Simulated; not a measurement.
# Optical spectrum of WS2 (Tungstenite), level by level

Aim: to see which settings the spectrum of WS2 (Tungstenite) depends on, and what each costs. The cell comes from an older database entry, whose edges can differ from later determinations, mostly by under a per cent.

Program: an electronic-structure code. Level of theory: DFT, PBE, plane-wave PAW, default files, scalar-relativistic, independent-particle optical response without local fields. Results are calculated unless marked as measured.

The database entry behind the starting cell differs from later determinations by our own check (an axis about 1.4 % long against later determinations), so it need not match the best structure at ambient conditions.

In doubt: masses and optical values from hybrid runs of this build are listed as unsure, which bears on optical spectra.

## (1) The structure

The structure is hexagonal, space group P6_3/mmc (No. 194). Conventional cell: a = 3.180 Å, b = 3.180 Å, c = 12.500 Å, α = 90.00°, β = 90.00°, γ = 120.00°. W has 6 S at 2.41 Å nearest. S has 3 W at 2.41 Å nearest. Farther neighbours and most contacts between anions are not listed.

## (2) Spectrum

The spectrum is a sum over vertical transitions between filled and empty bands at the fixed density, so many empty bands are needed.

input.yaml

```yaml
crystal:
  lattice:
    - [3.18, 0.0, 0.0]
    - [-1.59, 2.753960784, 0.0]
    - [0.0, 0.0, 12.5]
  atoms:
    - { symbol: W, position: [0.6666666667, 0.3333333333, 0.75] }
    - { symbol: W, position: [0.3333333333, 0.6666666667, 0.25] }
    - { symbol: S, position: [0.6666666667, 0.3333333333, 0.375] }
    - { symbol: S, position: [0.3333333333, 0.6666666667, 0.875] }
    - { symbol: S, position: [0.6666666667, 0.3333333333, 0.125] }
    - { symbol: S, position: [0.3333333333, 0.6666666667, 0.625] }
kpoints:
  mp_grid: { grid: [8, 8, 2] }
scf:
  occupations: { method: fixed }
hamiltonian:
  xc: pbe
  pseudopotentials: { kind: paw }
output:
  optics:
    e_range: [0, 20]
    de: 0.05
    sigma: 0.1
    nscf_kmesh: { grid: [9, 9, 2] }
    bands: { spectra_wanted_up_to: 20 }
```

Launch:

```console
$ dft run input.yaml --threads 4 --pin off --max-ram 8192MiB --backend cpu --events-out ev --progress --plain --runs-dir out
```

Numbers of over 12 decimals in the logs are rounded to 6 here.

What it wrote:

```text
[...]
Crystal: 6 atoms, lattice volume = 109.470 Å³
Basis set: ecut = 420 eV, 2129 PW (Γ)
Bands: 32, of which v1, the nominal top of the filled ones, is band 26 counted from 1 (25 counted from 0)
[...]
Space group: P63/mmc (ITA 194), of the structure as read, at distance tolerance 4.8e-5 Å
k-points: 20 of 128
[...]
preconditioner: auto → Resta (q_TF=auto, 2.410 Å⁻¹)  ε∞=7.5  [insulator: Δε(μ)=1.181 eV  Ē_g=8.379 eV  n_scr=26 (ndim 8)  ℏωp=21.3 eV  f_vac=0.025  ε∞_Penn≈7.5]
[...]
SCF 1 converged in 9 iterations: F = -24382.799854 eV  dr2 = 1.31e-12
[...]
SCF converged after 9 iterations
Free energy (F): -24382.799854 eV
[...]
Fermi energy:    11.265547 eV
[...]
(head of the table of spectra)
# eps_inf(xx yy zz) = 14.432562 14.432562 8.834802
# eps_inf_bands = all
# eps_inf_summed_bands(xx yy zz) = 14.393659 14.393659 8.800562
# eps_inf_completed(xx yy zz) = 14.432562 14.432562 8.834802
# k_sum = mesh_cells
# eps2_relative_error = 0.0006
# eps_inf_relative_error = 0.0038
# f_sum_n_eff(xx yy zz) = 43.332157 43.332157 43.782645 of n_electrons = 52.000000
# f_sum_n_eff_momentum_only(xx yy zz) = 45.120255 45.120255 45.395779
# n_bands = 76
# n_bands_set_by = photon_energy
# valid_up_to_ev = 24.601337
# evaluated_top_ev = 101.450000
# all_electron_strengths = true
# band_completion = completed
# lanczos_steps = 10
# wanted_up_to_ev = 20.000000
# change_inside_cells = 0.0026 (estimated)
```

Wall time 45 s (4 threads of Arm Neoverse V2, shared host); peak memory 1.2 GiB; 3 min of CPU time.

This step gave:

| Property | Result |
| --- | --- |
| electronic dielectric constant ε∞, mean over x, y and z (by symmetry where fewer were run) | 12.57 |
| absorption onset, first axis (α over 10⁴ cm⁻¹, or the direct gap if that lies higher) | 1.739 eV |
| main peak of Im epsilon, first axis | 2.733 eV |
| photocurrent from vertical transitions in a film 500 nm thick on a perfect mirror (two passes), AM1.5G, no front reflection, all carriers collected | 21.35 mA/cm² |
| least direct gap on the mesh | 1.739 eV |
| bands summed | 76 |
| spectra valid up to | 24.60 eV |
| program's estimate of the k-sum error in Im epsilon | 0.06 % |
| electrons in the f-sum | 43.33 |

The Im ε has structure finer than the step of the table below, so its rows give means over 1 eV, whole bins alone (the curve runs from 0 to 20 eV). Peaks (eV: height): E ∥ x or y 2.8: 23.4, 4.6: 16.6; E ∥ z 6.1: 21.1, 8.8: 12.6.

The Im ε by photon energy; means over each step:

```tsv
photon energy (eV)	E ∥ x or y	E ∥ z
1	0	0
2	5.49	0.0418
3	19.9	3.50
4	13.3	4.38
5	13.4	9.76
6	10.1	16.4
7	7.25	7.48
8	4.72	7.69
9	4.10	11.0
10	4.35	7.41
11	4.47	4.42
12	3.38	2.87
13	2.71	1.82
14	2.21	2.26
15	1.48	1.61
16	1.24	0.907
17	0.803	0.546
18	0.590	0.418
19	0.384	0.361
```

## (3) Base functional on a coarse mesh, 8×8×2

To tell the functional's effect from that of the sum over k, the base functional is repeated as a sum at the points of a coarse mesh.

input.yaml, the sections that differ from step 2:

```yaml
kpoints:
  mp_grid: { grid: [6, 6, 2] }
scf:
  occupations: { method: fixed }
  n_extra_bands: 20
output:
  optics:
    e_range: [0, 15]
    de: 0.05
    sigma: 0.2
    nscf_kmesh: { grid: [8, 8, 2] }
    kdotp_interpolation: "off"
    bands: scf
# crystal, hamiltonian: as in step 2
```

What it wrote:

```text
[...]
Crystal: 6 atoms, lattice volume = 109.470 Å³
Basis set: ecut = 420 eV, 2129 PW (Γ)
Bands: 46, of which v1, the nominal top of the filled ones, is band 26 counted from 1 (25 counted from 0)
[...]
k-points: 14 of 72
[...]
SCF 1 converged in 9 iterations: F = -24382.796141 eV  dr2 = 2.00e-12
[...]
SCF converged after 9 iterations
Free energy (F): -24382.796141 eV
[...]
Fermi energy:    11.265006 eV
[...]
(head of the table of spectra)
# eps_inf(xx yy zz) = 14.202202 14.202202 8.626491
# eps_inf_bands = summed_by_request
# eps_inf_summed_bands(xx yy zz) = 14.202202 14.202202 8.626491
# k_sum = mesh_points (output.optics.kdotp_interpolation: off)
# eps_inf_relative_error = 0.0315
# f_sum_n_eff(xx yy zz) = 37.389695 37.389695 37.661666 of n_electrons = 52.000000
# f_sum_n_eff_momentum_only(xx yy zz) = 38.003514 38.003514 38.379828
# n_bands = 46
# valid_up_to_ev = 10.722444
# loss_band_truncation_warned_of = loss_summed_bands_zz
# evaluated_top_ev = 87.550000
# all_electron_strengths = true
```

Wall time 2.5 s (4 threads); peak memory 0.41 GiB.

This step gave:

- electronic dielectric constant ε∞, mean over x, y and z (by symmetry where fewer were run): 12.34
- least direct gap on the mesh: 2.185 eV
- bands summed: 46
- spectra valid up to: 10.72 eV
- electrons in the f-sum: 37.39

The sum runs over mesh points 0.29 Å⁻¹ apart with no interpolation, so peaks are partly noise of the mesh and static values carry its error.

The runs together, line E ∥ x or y. Im ε, E ∥ x or y against photon energy; read off at these points:

```tsv
photon energy (eV)	base run	base functional on a coarse mesh, 8×8×2
1.50	5.3e-4	4.2e-5
2.00	6.93	3.54
2.50	14.1	14.0
2.75	23.4	19.1
3.00	20.4	17.5
3.30	18.6	21.8
3.50	17.1	16.9
4.00	9.41	13.4
4.50	15.5	14.5
4.60	16.6	13.5
5.00	13.3	14.3
5.50	10.5	11.1
6.00	10.8	9.98
6.50	8.94	8.28
7.00	6.91	6.50
7.50	5.89	6.39
8.00	4.07	5.32
8.50	4.80	3.37
9.00	3.81	4.81
9.50	4.56	3.76
10.00	4.38	4.82
10.50	3.78	3.60
11.00	4.19	-
11.50	4.53	-
12.00	2.99	-
12.50	2.97	-
13.00	2.70	-
13.50	2.26	-
14.00	2.36	-
14.50	1.89	-
15.00	1.41	-
15.50	1.38	-
16.00	1.43	-
16.50	0.957	-
17.00	0.776	-
17.50	0.730	-
18.00	0.586	-
18.50	0.506	-
19.00	0.366	-
19.50	0.312	-
20.00	0.253	-
```

ε∞ goes from 12.6 to 12.3 and the least direct gap goes from 1.74 to 2.18 eV, in 5.4 % of the base run's time. The lines are 0.2 eV wide here and 0.1 eV there, which moves peaks by itself. This run lacks the estimate for the higher bands; the summed bands alone gave 12.5 in the other.

## (4) Hybrid HSE06

A hybrid functional mixes in exact exchange, which opens the gap towards quasiparticle values at a higher cost.

This step: DFT, HSE06, plane-wave PAW, default files, scalar-relativistic, independent-particle optical response without local fields.

input.yaml: that of step 3 with these lines changed.

```diff
@@ -18,3 +18,3 @@
 hamiltonian:
-  xc: pbe
+  xc: hse06
   pseudopotentials: { kind: paw }
@@ -25,4 +25,3 @@
     sigma: 0.2
-    nscf_kmesh: { grid: [8, 8, 2] }
-    kdotp_interpolation: "off"
+    nscf_kmesh: { grid: [9, 9, 2] }
     bands: scf
```

What it wrote:

```text
[...]
Crystal: 6 atoms, lattice volume = 109.470 Å³
Basis set: ecut = 420 eV, 2129 PW (Γ)
Bands: 46, of which v1, the nominal top of the filled ones, is band 26 counted from 1 (25 counted from 0)
[...]
k-points: 14 of 72
[...]
SCF 3 converged in 7 iterations: F = -24386.871162 eV  dr2 = 7.46e-12
[...]
SCF 4 converged in 3 iterations: F = -24386.871162 eV  dr2 = 2.30e-12
[...]
Free energy (F): -24386.871162 eV
[...]
Fermi energy:    10.936852 eV
[...]
(head of the table of spectra)
# eps_inf(xx yy zz) = 11.419744 11.419744 7.106280
# eps_inf_bands = summed_by_request
# eps_inf_summed_bands(xx yy zz) = 11.419744 11.419744 7.106280
# k_sum = mesh_points (a hybrid's exchange is known at the k-points alone)
# f_sum_n_eff(xx yy zz) = 42.061969 42.061969 42.117817 of n_electrons = 52.000000
# f_sum_n_eff_momentum_only(xx yy zz) = 33.723418 33.723418 34.032508
# n_bands = 46
# valid_up_to_ev = 8.710634
# loss_band_truncation_warned_of = loss_summed_bands_xx loss_summed_bands_yy
# evaluated_top_ev = 92.700000
# all_electron_strengths = true
```

Elapsed: 21 min, on 4 threads; peak memory 2.1 GiB; 83 min of CPU time.

Read-outs, printed or worked out from the files:

```
electronic dielectric constant ε∞, mean over x, y and z (by symmetry where fewer were run) : 9.982
least direct gap on the mesh                                                               : 2.218 eV
spectra valid up to                                                                        : 8.711 eV
electrons in the f-sum                                                                     : 42.06
```

The sum runs over mesh points 0.25 Å⁻¹ apart with no interpolation, so peaks are partly noise of the mesh and static values carry its error.

The runs together, line E ∥ x or y. Im ε, E ∥ x or y against photon energy; read off at these points:

```tsv
photon energy (eV)	yardstick	hybrid HSE06
1.500	4.2e-5	0
1.750	0.0518	0.0105
2.000	3.54	1.04
2.250	17.5	6.94
2.300	18.3	7.45
2.500	14.0	3.54
2.750	19.1	0.395
2.800	19.3	0.579
3.000	17.5	4.06
3.250	21.3	20.5
3.300	21.8	23.9
3.350	21.5	25.7
3.500	16.9	20.7
3.750	12.7	14.8
4.000	13.4	16.5
4.250	13.4	12.2
4.500	14.5	10.9
4.750	12.3	9.74
5.000	14.3	9.01
5.050	14.3	9.81
5.250	12.3	11.9
5.500	11.1	9.39
5.750	11.0	13.2
5.850	9.68	14.1
6.000	9.98	12.0
6.250	10.5	9.71
6.500	8.28	10.5
6.750	8.17	9.40
7.000	6.50	8.40
7.250	6.08	9.32
7.500	6.39	6.90
7.750	4.72	7.56
8.000	5.32	8.03
8.250	5.19	7.68
8.500	3.37	5.05
8.750	3.17	-
9.000	4.81	-
9.250	4.46	-
9.500	3.76	-
9.750	3.72	-
10.000	4.82	-
10.250	5.51	-
10.500	3.60	-
```

Against “base functional on a coarse mesh, 8×8×2”: ε∞ goes from 12.3 to 9.98 and the least direct gap goes from 2.18 to 2.22 eV, at 527 times that run's time.

## (5) Functional r2SCAN

r2SCAN is a meta-GGA; through the kinetic-energy density it tends to open gaps somewhat over a GGA.

This step: DFT, r2SCAN, plane-wave PAW, default files, scalar-relativistic, independent-particle optical response without local fields.

input.yaml: that of step 4 with these lines changed.

```diff
@@ -13,8 +13,7 @@
 kpoints:
-  mp_grid: { grid: [6, 6, 2] }
+  mp_grid: { grid: [8, 8, 2] }
 scf:
   occupations: { method: fixed }
-  n_extra_bands: 20
 hamiltonian:
-  xc: hse06
+  xc: r2scan
   pseudopotentials: { kind: paw }
@@ -22,6 +21,6 @@
   optics:
-    e_range: [0, 15]
+    e_range: [0, 20]
     de: 0.05
-    sigma: 0.2
+    sigma: 0.1
     nscf_kmesh: { grid: [9, 9, 2] }
-    bands: scf
+    bands: { spectra_wanted_up_to: 20 }
```

What it wrote:

```text
[...]
Crystal: 6 atoms, lattice volume = 109.470 Å³
Basis set: ecut = 500 eV, 2775 PW (Γ), exchange–correlation on 96×96×384 points (64 copies of the dense FFT grid, shifted against one another)
Bands: 32, of which v1, the nominal top of the filled ones, is band 26 counted from 1 (25 counted from 0)
[...]
k-points: 20 of 128
[...]
SCF 1 converged in 10 iterations: F = -24423.285471 eV  dr2 = 3.29e-13
[...]
SCF converged after 10 iterations
Free energy (F): -24423.285471 eV
[...]
Fermi energy:    11.139049 eV
[...]
(head of the table of spectra)
# eps_inf(xx yy zz) = 13.375351 13.375351 8.202684
# eps_inf_bands = all
# eps_inf_summed_bands(xx yy zz) = 13.338536 13.338536 8.170053
# eps_inf_completed(xx yy zz) = 13.375351 13.375351 8.202684
# k_sum = mesh_cells
# eps2_relative_error = 0.0007
# eps_inf_relative_error = 0.0038
# f_sum_n_eff(xx yy zz) = 45.283946 45.283946 45.754240 of n_electrons = 52.000000
# f_sum_n_eff_momentum_only(xx yy zz) = 42.952893 42.952893 43.216972
# n_bands = 76
# n_bands_set_by = photon_energy
# valid_up_to_ev = 25.813387
# evaluated_top_ev = 104.700000
# all_electron_strengths = true
# band_completion = completed
# lanczos_steps = 10
# wanted_up_to_ev = 20.000000
# change_inside_cells = 0.0020 (estimated)
```

The job ended after 61 s (4 threads; peak memory 1.5 GiB; 4 min of CPU time).

Read-outs, printed or worked out from the files:

- electronic dielectric constant ε∞, mean over x, y and z (by symmetry where fewer were run): 11.65
- absorption onset, first axis (α over 10⁴ cm⁻¹, or the direct gap if that lies higher): 1.862 eV
- main peak of Im epsilon, first axis: 2.910 eV
- photocurrent from vertical transitions in a film 500 nm thick on a perfect mirror (two passes), AM1.5G, no front reflection, all carriers collected: 17.91 mA/cm²
- least direct gap on the mesh: 1.862 eV
- bands summed: 76
- spectra valid up to: 25.81 eV
- program's estimate of the k-sum error in Im epsilon: 0.07 %
- electrons in the f-sum: 45.28

The Im ε, E ∥ x or y has structure finer than the step of the table below, so its rows give means over 1 eV, whole bins alone (the curve runs from 0 to 20 eV). Peaks (eV: height): base run 2.8: 23.4, 4.6: 16.6; functional r2SCAN 2.9: 22.2, 4.9: 15.3.

The runs together, line E ∥ x or y. Table of Im ε, E ∥ x or y by photon energy; means over each step:

```tsv
photon energy (eV)	base run	functional r2SCAN
1	0	0
2	5.49	3.82
3	19.9	18.0
4	13.3	12.1
5	13.4	13.3
6	10.1	9.78
7	7.25	8.01
8	4.72	5.10
9	4.10	3.70
10	4.35	4.02
11	4.47	3.96
12	3.38	4.39
13	2.71	3.03
14	2.21	2.46
15	1.48	2.10
16	1.24	1.38
17	0.803	1.15
18	0.590	0.766
19	0.384	0.549
```

ε∞ goes from 12.6 to 11.7, the least direct gap goes from 1.74 to 1.86 eV, the onset goes from 1.74 to 1.86 eV and the main peak goes from 2.73 to 2.91 eV, at 1.3 times the base run's time.

## (6) Functional LDA

The cell stays as it is, so only the potential changes with the functional.

This step: DFT, LDA, plane-wave PAW, default files, scalar-relativistic, independent-particle optical response without local fields.

input.yaml: that of step 5 with these lines changed.

```diff
@@ -17,3 +17,3 @@
 hamiltonian:
-  xc: r2scan
+  xc: lda
   pseudopotentials: { kind: paw }
```

What it wrote:

```text
[...]
Crystal: 6 atoms, lattice volume = 109.470 Å³
Basis set: ecut = 420 eV, 2129 PW (Γ)
Bands: 32, of which v1, the nominal top of the filled ones, is band 26 counted from 1 (25 counted from 0)
[...]
k-points: 20 of 128
[...]
SCF 1 converged in 9 iterations: F = -23743.295787 eV  dr2 = 9.10e-12
[...]
SCF converged after 9 iterations
Free energy (F): -23743.295787 eV
[...]
Fermi energy:    10.994011 eV
[...]
(head of the table of spectra)
# eps_inf(xx yy zz) = 14.799678 14.799678 9.162376
# eps_inf_bands = all
# eps_inf_summed_bands(xx yy zz) = 14.759837 14.759837 9.127329
# eps_inf_completed(xx yy zz) = 14.799678 14.799678 9.162376
# k_sum = mesh_cells
# eps2_relative_error = 0.0006
# eps_inf_relative_error = 0.0038
# f_sum_n_eff(xx yy zz) = 43.223974 43.223974 43.683785 of n_electrons = 52.000000
# f_sum_n_eff_momentum_only(xx yy zz) = 45.233591 45.233591 45.516368
# n_bands = 76
# n_bands_set_by = photon_energy
# valid_up_to_ev = 24.390392
# evaluated_top_ev = 101.200000
# all_electron_strengths = true
# band_completion = completed
# lanczos_steps = 11
# wanted_up_to_ev = 20.000000
# change_inside_cells = 0.0028 (estimated)
```

It took 46 s on 4 threads; peak memory 1.2 GiB; 3 min of CPU time.

This step gave:

```
electronic dielectric constant ε∞, mean over x, y and z (by symmetry where fewer were run)                                                          : 12.92
absorption onset, first axis (α over 10⁴ cm⁻¹, or the direct gap if that lies higher)                                                               : 1.716 eV
main peak of Im epsilon, first axis                                                                                                                 : 2.691 eV
photocurrent from vertical transitions in a film 500 nm thick on a perfect mirror (two passes), AM1.5G, no front reflection, all carriers collected : 21.99 mA/cm²
least direct gap on the mesh                                                                                                                        : 1.716 eV
spectra valid up to                                                                                                                                 : 24.39 eV
program's estimate of the k-sum error in Im epsilon                                                                                                 : 0.06 %
electrons in the f-sum                                                                                                                              : 43.22
```

[end of part 1 of 2]

[Logs are printed without paths, hosts, clocks, repeated set-up lines and the standing remarks that a program may print on its own settings, such as how far it seeks lower states.]

[Hosts, paths, dates, database ids (printed as entryN), source tags and the programs' standing remarks are cut or masked in the printed files.]
